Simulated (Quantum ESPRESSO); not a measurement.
# CrTe2: which magnetic order is lowest

A self-consistent run ends on one state, which hangs on the start. Several orders of CrTe2 are started in Quantum ESPRESSO and their energies compared.

Program: Quantum ESPRESSO 7.5. Level of theory: PBEsol with U = 3.5 eV on Cr d (ortho-atomic projectors); plane waves with GBRV 1.5 PBEsol potentials, no spin-orbit coupling. Results are calculated unless marked as measured.

### 1. The structure

The structure is trigonal, space group P-3m1 (No. 164). The conventional cell has a = 3.863 Å, b = 3.863 Å, c = 6.200 Å, α = 90.00°, β = 90.00°, γ = 120.00°. Nearest to Cr lie 6 Te at 2.71 Å. Nearest to Te lie 3 Cr at 2.71 Å. Farther neighbours and most contacts between anions are not listed.

The cell comes from Materials Project 2023-11-01, a database of computed structures, and need not be the stable phase.

### 2. Run 1 (ferro +)

The signs are those of the starting moments on the seeded atoms, the atoms that are given a moment.

Contents of pw.in:

```
&CONTROL
  calculation = 'scf'
  prefix = 'pwscf'
  outdir = './tmp'
  pseudo_dir = './pseudo'
  disk_io = 'nowf'
/
&SYSTEM
  ibrav = 0
  celldm(1) = 8
  nat = 3
  ntyp = 2
  ecutwfc = 40
  ecutrho = 280
  nbnd = 22
  occupations = 'smearing'
  smearing = 'fd'
  degauss = 0.00734986
  nspin = 2
  starting_magnetization(1) = 0.2143
  starting_magnetization(2) = 0
/
&ELECTRONS
  conv_thr = 6d-09
  electron_maxstep = 150
  mixing_beta = 0.3
/
ATOMIC_SPECIES
Cr     51.9961 cr_pbesol_v1.5.uspp.F.UPF
Te    127.6000 te_pbesol_v1.uspp.F.UPF
CELL_PARAMETERS alat
   0.9125628217029    0.0000000000000    0.0000000000000
  -0.4562814108632    0.7903025861580    0.0000000000000
   0.0000000000000    0.0000000000000    1.4644322082627
ATOMIC_POSITIONS crystal
Cr      0.0000000000    0.0000000000    0.5000000000
Te      0.3333333300    0.6666666700    0.2521245300
Te      0.6666666700    0.3333333300    0.7478754700
K_POINTS automatic
10 10 6 0 0 0
HUBBARD {ortho-atomic}
U Cr-3d 3.5000
```

The run is started by

```bash
> OMP_NUM_THREADS=1 mpirun -n 4 pw.x -nk 4 -in pw.in > pw.out
```

What it wrote:

```text
Program PWSCF v.7.5 starts

     Message from routine setup:
     using ibrav=0 with symmetry is DISCOURAGED, use correct ibrav instead

     K-points division:     npool     =       4
     Subspace diagonalization in iterative solution of the eigenvalue problem:

     G-vector sticks info
     --------------------
     sticks:   dense  smooth     PW     G-vecs:    dense   smooth      PW
     Sum        1039     583    169                42873    18485    2989

     Using Slab Decomposition

     bravais-lattice index     =            0
     lattice parameter (alat)  =       8.0000  a.u.
     unit-cell volume          =     540.7486 (a.u.)^3
     number of atoms/cell      =            3
     number of atomic types    =            2
     number of electrons       =        26.00
     number of Kohn-Sham states=           22
     kinetic-energy cutoff     =      40.0000  Ry
     charge density cutoff     =     280.0000  Ry
     scf convergence threshold =      6.0E-09
     mixing beta               =       0.3000
     number of iterations used =            8  plain     mixing
     Exchange-correlation= SLA  PW   PSX  PSC
                           (   1   4  10   8   0   0   0)
     Hubbard projectors: ortho-atomic
     Hubbard parameters of DFT+U (Dudarev formulation) in eV:
     U(Cr-3d) =  3.5000

     Internal variables: lda_plus_u =T, lda_plus_u_kind = 0

     Internal variables: orbital_resolved =F, hub_pot_fix =F, apply_U = F

     celldm(1)=   8.000000  celldm(2)=   0.000000  celldm(3)=   0.000000
     celldm(4)=   0.000000  celldm(5)=   0.000000  celldm(6)=   0.000000

     crystal axes: (cart. coord. in units of alat)
               a(1) = (   0.912563   0.000000   0.000000 )
               a(2) = (  -0.456281   0.790303   0.000000 )
               a(3) = (   0.000000   0.000000   1.464432 )

     reciprocal axes: (cart. coord. in units 2 pi/alat)
               b(1) = (  1.095815  0.632669 -0.000000 )
               b(2) = (  0.000000  1.265338  0.000000 )
               b(3) = (  0.000000 -0.000000  0.682859 )

     PseudoPot. # 1 for Cr read from file:
     cr_pbesol_v1.5.uspp.F.UPF
     Pseudo is Ultrasoft + core correction, Zval = 14.0
     Generated by new atomic code, or converted to UPF format
     Using radial grid of  857 points,  6 beta functions with:
                l(1) =   0
                l(2) =   0
                l(3) =   1
                l(4) =   1
                l(5) =   2
                l(6) =   2
     Q(r) pseudized with  8 coefficients,  rinner =    0.950   0.950   0.950
                                                       0.950   0.950

     PseudoPot. # 2 for Te read from file:
     te_pbesol_v1.uspp.F.UPF
     Pseudo is Ultrasoft + core correction, Zval =  6.0
     Generated by new atomic code, or converted to UPF format
     Using radial grid of  891 points,  5 beta functions with:
                l(1) =   0
                l(2) =   0
                l(3) =   1
                l(4) =   1
                l(5) =   2
     Q(r) pseudized with  6 coefficients,  rinner =    1.800   1.800   1.800
                                                       1.800   1.800

     atomic species   valence    mass     pseudopotential
     Cr               14.00    51.99610     Cr( 1.00)
     Te                6.00   127.60000     Te( 1.00)

     Starting magnetic structure
     atomic species   magnetization
     Cr              0.214
     Te              0.000

     12 Sym. Ops., with inversion, found

   Cartesian axes

     site n.     atom                  positions (alat units)
         1        Cr     tau(   1) = (   0.0000000   0.0000000   0.7322161  )
         2        Te     tau(   2) = (  -0.0000000   0.5268684   0.3692193  )
         3        Te     tau(   3) = (   0.4562814   0.2634342   1.0952129  )

     number of k points=    72  Fermi-Dirac smearing, width (Ry)=  0.0073
                       cart. coord. in units 2pi/alat
        k(    1) = (   0.0000000   0.0000000   0.0000000), wk =   0.0016667
        k(    2) = (   0.0000000   0.0000000   0.1138098), wk =   0.0033333
        k(    3) = (   0.0000000   0.0000000   0.2276195), wk =   0.0033333
        k(    4) = (   0.0000000   0.0000000  -0.3414293), wk =   0.0016667
        k(    5) = (   0.0000000   0.1265338   0.0000000), wk =   0.0100000
        [... 67 further k-points ...]

     Dense  grid:    42873 G-vectors     FFT dimensions: (  40,  40,  64)

     Smooth grid:    18485 G-vectors     FFT dimensions: (  30,  30,  48)

     Generating pointlists ...
     new r_m :   0.2639 (alat units)  2.1114 (a.u.) for type    1
     new r_m :   0.2639 (alat units)  2.1114 (a.u.) for type    2

     Initial potential from superposition of free atoms

     starting charge      24.9996, renormalised to      26.0000

     negative rho (up, down):  9.658E-04 6.224E-04

     STARTING HUBBARD OCCUPATIONS:

     =================== HUBBARD OCCUPATIONS ===================
     ------------------------ ATOM    1 ------------------------
     Tr[ns(  1)] (up, down, total) =   3.40000  0.00000  3.40000
     Atomic magnetic moment for atom   1 =   3.40000
     [... lines left out ...]
     Number of occupied Hubbard levels =    3.4000

     Atomic wfc used for Hubbard projectors are orthogonalized

     Starting wfcs are   18 randomized atomic wfcs +    4 random wfcs

     Self-consistent Calculation

     iteration #  1     ecut=    40.00 Ry     beta= 0.30
     Davidson diagonalization with overlap
     ethr =  1.00E-02,  avg # of iterations =  5.5

     =================== HUBBARD OCCUPATIONS ===================
     ------------------------ ATOM    1 ------------------------
     Tr[ns(  1)] (up, down, total) =   3.63358  0.45396  4.08754
     Atomic magnetic moment for atom   1 =   3.17962
     [... lines left out ...]
     Number of occupied Hubbard levels =    4.0875

     negative rho (up, down):  6.382E-04 1.031E-03

     total energy              =    -228.03124336 Ry
     estimated scf accuracy    <       0.41818511 Ry

     total magnetization       =     2.55 Bohr mag/cell
     absolute magnetization    =     3.71 Bohr mag/cell

     iteration #  2     ecut=    40.00 Ry     beta= 0.30
     Davidson diagonalization with overlap
     ethr =  1.61E-03,  avg # of iterations =  1.9

     negative rho (up, down):  3.819E-04 1.166E-03

     total energy              =    -228.08176598 Ry
     estimated scf accuracy    <       0.31792625 Ry

     total magnetization       =     2.99 Bohr mag/cell
     absolute magnetization    =     4.16 Bohr mag/cell

     iteration #  3     ecut=    40.00 Ry     beta= 0.30
     Davidson diagonalization with overlap
     ethr =  1.22E-03,  avg # of iterations =  1.1

     negative rho (up, down):  4.594E-05 1.445E-03

     total energy              =    -228.12588071 Ry
     estimated scf accuracy    <       0.03327979 Ry

     total magnetization       =     2.84 Bohr mag/cell
     absolute magnetization    =     4.00 Bohr mag/cell

     [... further iterations left out ...]

     iteration #  9     ecut=    40.00 Ry     beta= 0.30
     Davidson diagonalization with overlap
     ethr =  6.06E-08,  avg # of iterations =  1.9

     negative rho (up, down):  0.000E+00 3.794E-03

     total energy              =    -228.13742814 Ry
     estimated scf accuracy    <       0.00000208 Ry

     total magnetization       =     2.85 Bohr mag/cell
     absolute magnetization    =     4.40 Bohr mag/cell

     iteration # 10     ecut=    40.00 Ry     beta= 0.30
     Davidson diagonalization with overlap
     ethr =  8.00E-09,  avg # of iterations =  1.9

     negative rho (up, down):  0.000E+00 3.809E-03

     total energy              =    -228.13742846 Ry
     estimated scf accuracy    <       0.00000058 Ry

     total magnetization       =     2.85 Bohr mag/cell
     absolute magnetization    =     4.41 Bohr mag/cell

     iteration # 11     ecut=    40.00 Ry     beta= 0.30
     Davidson diagonalization with overlap
     ethr =  2.25E-09,  avg # of iterations =  2.0

     negative rho (up, down):  0.000E+00 3.809E-03

     total energy              =    -228.13742953 Ry
     estimated scf accuracy    <       0.00000008 Ry

     total magnetization       =     2.85 Bohr mag/cell
     absolute magnetization    =     4.41 Bohr mag/cell

     iteration # 12     ecut=    40.00 Ry     beta= 0.30
     Davidson diagonalization with overlap
     ethr =  2.94E-10,  avg # of iterations =  2.1

     negative rho (up, down):  0.000E+00 3.810E-03

     Magnetic moment per site  (integrated on atomic sphere of radius R)
     atom   1 (R=0.264)  charge= 12.5098  magn=  3.3544
     atom   2 (R=0.264)  charge=  3.1584  magn= -0.2270
     atom   3 (R=0.264)  charge=  3.1584  magn= -0.2270

     End of self-consistent calculation

     =================== HUBBARD OCCUPATIONS ===================
     ------------------------ ATOM    1 ------------------------
     Tr[ns(  1)] (up, down, total) =   4.11381  0.46260  4.57641
     Atomic magnetic moment for atom   1 =   3.65121
     [... lines left out ...]
     Number of occupied Hubbard levels =    4.5764

     Number of k-points >= 100: set verbosity='high' to print the bands.

     the Fermi energy is     7.1562 ev

!    total energy              =    -228.13742961 Ry
     estimated scf accuracy    <          5.6E-09 Ry
     smearing contrib. (-TS)   =      -0.00336058 Ry
     internal energy E=F+TS    =    -228.13406903 Ry

     The total energy is F=E-TS. E is the sum of the following terms:
     one-electron contribution =    -150.29175313 Ry
     hartree contribution      =      83.81572396 Ry
     xc contribution           =     -51.11787714 Ry
     ewald contribution        =    -110.66681504 Ry
     Hubbard energy            =       0.12665232 Ry

     total magnetization       =     2.85 Bohr mag/cell
     absolute magnetization    =     4.41 Bohr mag/cell

     convergence has been achieved in  12 iterations

=------------------------------------------------------------------------------=
   JOB DONE.
=------------------------------------------------------------------------------=
```

It took 32 s on 4 MPI ranks of Arm Neoverse V2, shared host; peak memory 0.55 GiB.

Spin moment in the atom's sphere by atom:

```csv
atom,spin moment in the atom's sphere (μB)
Cr1,3.35
Te2,-0.23
Te3,-0.23
```

Numbers from this step:

| Property | Result |
| --- | --- |
| smearing term TS | 0.04572 eV |
| magnetization | 2.852 μB |
| absolute magnetization | 4.41 μB |
| final state | ferromagnetic |

(Continued in part 2 of 2.)

[Logs and program files are shortened in this print: banners, set-up blocks, solver, clock and traceback lines can be left out without a mark of their own.]

[Logs are printed without paths, hosts, clocks, repeated set-up lines and the standing remarks that a program may print on its own settings, such as how far it seeks lower states.]

[Hosts, paths, dates, database ids (printed as entryN), source tags and the programs' standing remarks are cut or masked in the printed files.]

[Where a cell is said to come from a database of computed structures, the database is the Materials Project.]
